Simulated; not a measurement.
# V_Li (site 1) (0) in a 72-atom cell of Li3As (P6_3/mmc), part 2 of 2

How does the lattice of Li3As (P6_3/mmc) respond to V_Li (site 1) at charge 0, and which states lie at the filling edge? The model is a cell of 72 host atoms with 1 Li taken out.

Plane-wave PAW DFT, PBEsol; relaxation and single points of a defect supercell.

So far: Set-up; Relaxation, PBEsol.

### 3. Single point on the relaxed structure

Level of this step: plane-wave PAW DFT, PBEsol; single point of a neutral defect supercell on the structure relaxed with PBEsol.

The relaxed structure is kept and the sampling changed to a 2×2×2 shifted mesh. This run also reports how far each state near the gap is spread, and the spin density at the nuclei.

The sampling is now a 2×2×2 shifted mesh.

File q0_M1.point/input.yaml:

```yaml
crystal:
  checkpoint: "../q0_M1.relax.run"
  host: checkpoint
basis:
  ecutwfc: 420
  xc_grid: 2
hamiltonian:
  xc: pbesol
kpoints:
  mp_grid: { grid: [2, 2, 2], shift: [0.5, 0.5, 0.5] }
magnetization:
  spin_polarized: true
  initial_magnetization: 1
  spin_locking: { lock_magnetization: hard }
scf:
  occupations: { method: fermi_dirac, width: 0.01 }
  max_iter: 100
output:
  forces: true
  eigenvalues: true
  charged_corrections:
    epsilon: [7.53, 7.53, 7.64]
    static_epsilon: [12.05, 12.05, 12.2]
    defect_position: [0.555556, 0.444444, 0.414785]
  eigenstates: { localisation: true }
  populations: true
  efg: {}
checkpoint:
  read: "../q0_M1.relax.run"
  write: "../q0_M1.point.run"
  compress: false
  write_wavefunctions: false
  write_every: 100000
```

Started as:

```sh
$ dft run input.yaml --threads 4 --pin off --max-ram 6594MiB --backend cpu --events-out ev --progress --plain --runs-dir out
```

Numbers of over 12 decimals in the logs are rounded to 6 here.

The log of the run:

```text
[...]
crystal.checkpoint: the structure is that of <dir>, a `relax` run, at its step 9: its result, under pbesol at a charge of 0 e; 71 atoms read, 0 with a starting moment; crystal.structure_sha256 for this input is
[...]
Crystal: 71 atoms, lattice volume = 1128.987 Å³
Basis set: ecut = 420 eV, 22093 PW (Γ), exchange–correlation on 180×180×108 points (8 copies of the dense FFT grid, shifted against one another)
Bands: 286, of which v1, the nominal top of the filled ones, is band 215 counted from 1 (214 counted from 0)
Symmetry: 1 space group operations
[...]
k-points: 4 of 8 (time reversal used)
[...]
Stability of the state it starts from, as read at its close in the collinear treatment: not read negative (Ritz values of 1 − χ₀K, real part plus size of imaginary part, from 1.2 to 1.5, by its mixing steps under no symmetry); [...]
Starting moments: Σ|m| = 1 μB on 71 of 71 sites; this step starts from the density that it was given
[...]
SCF iter   1: F=—  HF=-97442.977974 eV  |F-HF|=—  |Δ(HF+E_count)|=         —  Δρ=1.77e-3 (↑1.39e-3 ↓1.77e-3)  dr2=2.31e-1  dr2_m=3.77e-3  M=1.000 μB ∫|m|=1.057 μB  β_m=0.30  ethr=5.25e-5  ⟨swp⟩=11.1  Hψ=15261  notcnv=0  defer=4
[...]
spin=Collinear: Kerker preconditioning applied to the charge; magnetization (m = ρ↑ − ρ↓) channel mixes plain (no charge-response kernel on spin).
SCF iter   2: F=—  HF=-97442.953781 eV  |F-HF|=—  |Δ(HF+E_count)|=   2.42e-2  Δρ=1.35e-3 (↑1.06e-3 ↓1.35e-3)  dr2=1.39e-1  dr2_m=2.14e-3  M=1.000 μB ∫|m|=1.055 μB  β_m=0.65  ethr=5.25e-5  ⟨swp⟩=1.5  Hψ=2465  notcnv=0  defer=3
[...]
SCF iter  13: F=-97442.922443 eV  HF=-97442.922443 eV  |F-HF|=1.75e-10  |Δ(HF+E_count)|=  3.20e-10  Δρ=3.75e-8 (↑3.68e-8 ↓3.75e-8)  dr2=2.47e-10  dr2_m=3.36e-13  M=1.000 μB ∫|m|=1.053 μB  ethr=1.00e-12  ⟨swp⟩=1.0  Hψ=4959  notcnv=0
SCF 1 converged in 13 iterations: F = -97442.922443 eV  dr2 = 2.47e-10
[...]
SCF converged after 13 iterations
[...]
an eigenvalue changed by more than its tolerance at an iteration that met the thresholds in force, so the SCF went on 2 times: the last check was not made
the last check of whether an eigenvalue changes by more than its tolerance under the output density was not made (no_room)
Magnetization: 1.0000 μB (215.0000 up, 214.0000 down)
Absolute magnetization: 1.0461 μB (∫|ρ↑−ρ↓|, with the PAW one-centre terms)
[...]
Per-site moments (μB) at R_I (Å): [(0.00353189, 1.030393), (0.00389681, 1.022846), (0.000254723, 1.054111), [... 68 left out ...]
Free energy (F): -97442.922443 eV
[...]
Internal energy: -97442.915801 eV  (E = F + TS)
E sigma→0 (E₀):  -97442.919122 eV
Entropy (-TS):   -0.006642 eV (-0.094 meV/atom)
Fermi energy:    4.129748 (↑ 4.943027, ↓ 4.075150) eV
[...]
--- Forces (eV/Å), atoms counted from 1 ---
  atom   1  Li     0.08507894    -0.02619057     0.00482038
  atom   2  Li    -0.07604286     0.02251924    -0.01116152
  [... 24 atoms left out ...]
  atom  27  Li     0.00337070    -0.03530407     0.02979535
  [... 3 atoms left out ...]
  atom  31  As    -0.05504119     0.16882972     0.02735784
  [... 1 atom left out ...]
  atom  33  Li     0.07135998    -0.02639396     0.01363938
  [... 1 atom left out ...]
  atom  35  Li    -0.01508690     0.01111226     0.03121991
  atom  36  Li    -0.01565094     0.00422538    -0.12627883
  [... 2 atoms left out ...]
  atom  39  As     0.04427925    -0.01225647    -0.19519936
  [... 16 atoms left out ...]
  atom  56  Li     0.07600054    -0.02135870     0.02263811
  [... 1 atom left out ...]
  atom  58  Li     0.03816769     0.01668495     0.02880608
  [... 3 atoms left out ...]
  atom  62  As    -0.19182850    -0.06012446     0.00422936
  [... 1 atom left out ...]
  atom  64  Li     0.07874550    -0.01695999     0.01660677
  [... 7 atoms left out ...]
  max |Σ_I F_I| component: 6.59e-6 eV/Å
--- PAW observables at the nuclei: V_zz in 10²¹ V/m², potentials from the cell's mean, atoms counted from 1 ---
  [... 52 lines on atoms farther from the defect left out ...]
  atom  27  Li V_zz =    -0.157077   η = 0.4885   by run symmetry: allowed
            electrostatic potential = -165.108255 V   contact ρ = 93.014064 e/Å³   contact ρ_s (e/Å³): all electrons -0.002447, valence -0.002412
  [... 6 lines on atoms farther from the defect left out ...]
  atom  31  As V_zz =    -2.545688   η = 0.1256   by run symmetry: allowed
[...]
atom  33  Li V_zz =    +0.242325   η = 0.1856   by run symmetry: allowed
[...]
atom  35  Li V_zz =    -0.157803   η = 0.4865   by run symmetry: allowed
[...]
atom  36  Li V_zz =    -0.028057   η = 0.0827   by run symmetry: allowed
[...]
atom  39  As V_zz =    +2.403643   η = 0.0678   by run symmetry: allowed
[...]
atom  56  Li V_zz =    +0.242116   η = 0.2468   by run symmetry: allowed
[...]
atom  58  Li V_zz =    -0.156219   η = 0.4856   by run symmetry: allowed
[...]
atom  62  As V_zz =    -2.677876   η = 0.0645   by run symmetry: allowed
[...]
atom  64  Li V_zz =    +0.242209   η = 0.2132   by run symmetry: allowed
[...]
--- Band table (eV; the first three rows and the last of 8) ---
[...]
[... further k-points left out ...]
--- Löwdin populations: 71 sites ---
  site symbol       q [e]    m [muB]
     0     Li      2.4050    -0.0006
     1     Li      2.4053    -0.0006
  [... 24 atoms left out ...]
    26     Li      2.4031    -0.0010
  [... 3 atoms left out ...]
    30     As     16.5213     0.0658
  [... 1 atom left out ...]
    32     Li      2.4033    -0.0005
  [... 1 atom left out ...]
    34     Li      2.4035    -0.0011
    35     Li      2.3961    -0.0008
  [... 2 atoms left out ...]
    38     As     16.5115     0.0602
  [... 16 atoms left out ...]
    55     Li      2.4035    -0.0008
  [... 1 atom left out ...]
    57     Li      2.4028    -0.0010
  [... 3 atoms left out ...]
    61     As     16.5207     0.0662
  [... 1 atom left out ...]
    63     Li      2.4034    -0.0005
  [... 7 atoms left out ...]
  spilling = 0.010145 (of n_electrons = 429.000000)
```

Wall time 7.2 min (4 threads of Arm Neoverse V1, shared host); peak memory 6 GiB.

Under PBEsol at a 2×2×2 shifted mesh the largest force component on this structure is 0.20 eV/Å, so it isn't at rest in these settings.

From eigenstates.tsv, first k-point; energies on the run's zero. The participation number counts the atoms that a state is spread over, of 71; bands count from 0.

```tsv
spin	band	energy (eV)	occupation	participation	largest share on	share
down	209	3.502	1.00	39.4	As39	0.07
down	210	3.656	1.00	21.6	As39	0.16
down	211	3.778	1.00	38.7	As7	0.05
down	212	3.814	1.00	36.2	As23	0.06
down	213	3.848	1.00	33.8	As39	0.07
down	214	4.071	0.59	39.1	As38	0.04
down	215	5.889	0.00	66.1	Li18	0.02
down	216	5.998	0.00	62.6	Li2	0.03
down	217	6.021	0.00	65.3	Li33	0.03
down	218	6.051	0.00	58.8	Li26	0.04
down	219	6.460	0.00	55.6	Li41	0.03
up	209	3.471	1.00	39.5	As39	0.07
up	210	3.624	1.00	21.3	As39	0.16
up	211	3.738	1.00	38.6	As7	0.05
up	212	3.774	1.00	36.3	As23	0.06
up	213	3.808	1.00	33.7	As39	0.07
up	214	4.029	1.00	39.2	As38	0.04
up	215	5.881	0.00	66.1	Li48	0.02
up	216	5.991	0.00	62.5	Li2	0.03
up	217	6.014	0.00	65.3	Li33	0.03
up	218	6.044	0.00	58.8	Li26	0.04
up	219	6.452	0.00	55.5	Li41	0.03
```

Valence electrons by atom (Löwdin), nearest atoms first, with the excess over far atoms of the same element, which can also hold differences between inequivalent host sites (the log counts sites from 0):

```tsv
atom	distance from the centre (Å)	electrons	excess
Li36	2.21	2.396	-0.010
Li27	2.45	2.403	-0.003
Li35	2.45	2.403	-0.002
Li58	2.45	2.403	-0.003
Li56	2.68	2.404	-0.002
Li64	2.70	2.403	-0.002
Li33	2.70	2.403	-0.002
As39	2.83	16.512	0.005
```

The atoms' spheres hold 0.52 of the 1 μB, none over 0.03 μB.

Isotropic hyperfine couplings from the contact spin densities (Fermi contact term with core polarisation, no dipolar part), the largest:

```tsv
atom	isotope	distance from the centre (Å)	contact spin density (e/Å³)	A (MHz)
As39	75As	2.83	0.0186	2.1
As70	75As	5.14	0.0180	2.0
As7	75As	5.13	0.0180	2.0
As24	75As	7.93	0.0151	1.7
As15	75As	6.73	0.0148	1.7
As46	75As	6.73	0.0147	1.7
As54	75As	5.16	0.0144	1.6
As62	75As	2.93	0.0140	1.6
As31	75As	2.93	0.0139	1.6
As55	75As	7.96	0.0130	1.5
```

From the caveats of place-levels on the PBEsol run of this state at a 2×2×2 shifted mesh, each cut to its opening words:

- charge 0 (1 μB): a band-filling correction moves a carrier to the host's band edge, which changes its energy by -0.050 eV
- charge 0 (1 μB): its alignment with the host at atomic sites is doubtful: the mean over the far sites moves by +0.0953 eV from their farther parts to their nearer, more than [...]
- charge 0 (1 μB): its sublattices stand up to 0.0402 Å off the host's, which by the two runs' forces adds about +0.02 eV to its energy against the host's, and moves the band [...]
- charge 0 (1 μB): its displacements don't fall off away from the defect: farther atoms stand 0.034 Å off the host's places
- charge 0 (1 μB): its moments are held at its close (magnetization.spin_locking), by a field of 0.055 eV a Bohr magneton, and its energy and levels are of the state that this [...]

### 4. Summary of results

```yaml
charge: 0
total_moment: 1.00 μB, locked in the input
energy_gained_in_the_first_finished_relaxation_of_this_state_as_set_up: 0.62 eV, from the randomly displaced start
largest_displacement_from_the_ideal_sites: 0.38 Å
atoms_nearest_to_the_centre: Li 2.21, Li 2.45, Li 2.45, Li 2.45, Li 2.68, Li 2.70, Li 2.70 Å
states_at_the_filling_edge: filled in part
```

**Reading.** At charge 0 the cell relaxes by 0.62 eV from its start (a figure that depends in part on that start) in its first finished relaxation; after the last one (PBEsol) atoms stand up to 0.38 Å from the ideal sites. place-levels (PBEsol) holds charge 0 at 1 μB, and puts (+1/0) at 0.00 eV (with band filling) and (0/−1) at 0.00 eV (with band filling) above the valence top, with a gap of 0.55 eV. The energy fell by 0.622 eV from the randomly displaced start; against the sites as typed, Li58 ends farthest off, by 0.38 Å, once the mean shift is taken out. Under PBEsol at a 2×2×2 shifted mesh, some levels at the filling edge are filled in part, under a smearing of 0.01 eV. Under PBEsol at a 2×2×2 shifted mesh, the place-levels run that reads this state adds a band-filling term of -0.05 eV, which it does where it finds carriers beyond a band edge of the host. Under PBEsol the spin or a carrier reads as spread out; as far as it is, those hyperfine couplings shrink as the cell grows and aren't those of a centre alone. What this leaves open: the images are only 7.7 Å apart; PBEsol makes the gap too small and tends to spread out bound carriers; force components of up to 0.20 eV/Å remain in a run at the final settings.

[Logs are printed without paths, hosts, clocks, repeated set-up lines and the standing remarks that a program may print on its own settings, such as how far it seeks lower states.]

[Hosts, paths, dates, database ids (printed as entryN), source tags and the programs' standing remarks are cut or masked in the printed files.]

[A defect's name tells the site on which it was built; relaxed atoms can leave that site.]

[For some hosts the program warned that the k-mesh of the response run may be too coarse for force constants and the static dielectric constant; such warnings are not shown here.]
